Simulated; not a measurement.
## CaO (Lime, Fm-3m): optical mode 1 T1u, singlet against strain, fitted and tested on a withheld row

System: CaO (Lime, Fm-3m), 1 O and 1 Ca in the cell. From the study “CaO (Lime, Fm-3m) under uniaxial strain along [001]”.

Method: DFT LDA, scalar-relativistic, plane waves, PAW; PAW set soft_1. Settings shared by all rows: cutoff 420 eV, 8×8×8 k-mesh. These are harmonic frequencies at zero temperature: anharmonic shifts, linewidths and thermal expansion are left out. The PAW files were made for PBE; the program adapts parts of them to the functional of the run, but their partial waves stay those of PBE, an approximation that was not tested in this session. Only the zone centre was solved, so an instability at another wavevector cannot show here.

Without the LO-TO term; optical modes are counted from below at rest and tracked from member to member by their patterns, and modes that stay within 0.3 cm⁻¹ of each other stand once; labels, where given, are those at rest; the edges not held and the atoms are relaxed in each cell.

The table, with one value held back:

```csv
strain (%),"optical mode 1 T1u, singlet (cm⁻¹)"
-4,404.8
-3,375.2
-2,346.5
-1,318.3
0,290.7
1,263.4
2,236.3
3,209.0
4,?
```

Q: Choose a law, fit it, and give the withheld optical mode 1 T1u, singlet (strain = 4 %).

**Law.** A mode that keeps its pattern shifts smoothly with strain, linearly at first; a cubic holds the slope and its change. In symbols, ω = c0 + c1 x + c2 x² + c3 x³, x in %, with optical mode 1 T1u, singlet in cm⁻¹.

**Fit.** Least squares on 8 rows gives c0 = 290.722, c1 = -27.433, c2 = 0.15487 and c3 = -0.029293.

```csv
strain (%),computed,fit,computed − fit
-4,404.8,404.81,-0.01
-3,375.2,375.21,-0.01
-2,346.5,346.44,0.06
-1,318.3,318.34,-0.04
0,290.7,290.72,-0.02
1,263.4,263.41,-0.01
2,236.3,236.24,0.06
3,209.0,209.03,-0.03
```

At zero strain the mode shifts by -27.4 cm⁻¹, or -9.44 %, for each percent of strain.

**Prediction.** At strain = 4 % the law predicts 181.59 cm⁻¹. The computed value is 181.3 cm⁻¹, 0.29 below the prediction (0.2 % of it). The row lies beyond the fitted rows, so this is an extrapolation. The miss is 8.4 times the rms residual of the fit, 0.04.

Measured cost of this study's runs, whether or not they are used above (LDA, CaO, 2 atoms, k-mesh 8×8×8, cutoff 420 eV), all on 4 threads of Intel Xeon at 2.50GHz (Skylake/Cascade Lake), shared host:

| run | runs | wall time |
| --- | --- | --- |
| cell relaxation | 10 | 3.1 to 13 s each |
| DFPT phonons | 9 | 21 to 57 s each |

[Logs are printed without paths, hosts, clocks, repeated set-up lines and the standing remarks that a program may print on its own settings, such as how far it seeks lower states.]

[Hosts, paths, dates, database ids (printed as entryN), source tags and the programs' standing remarks are cut or masked in the printed files.]
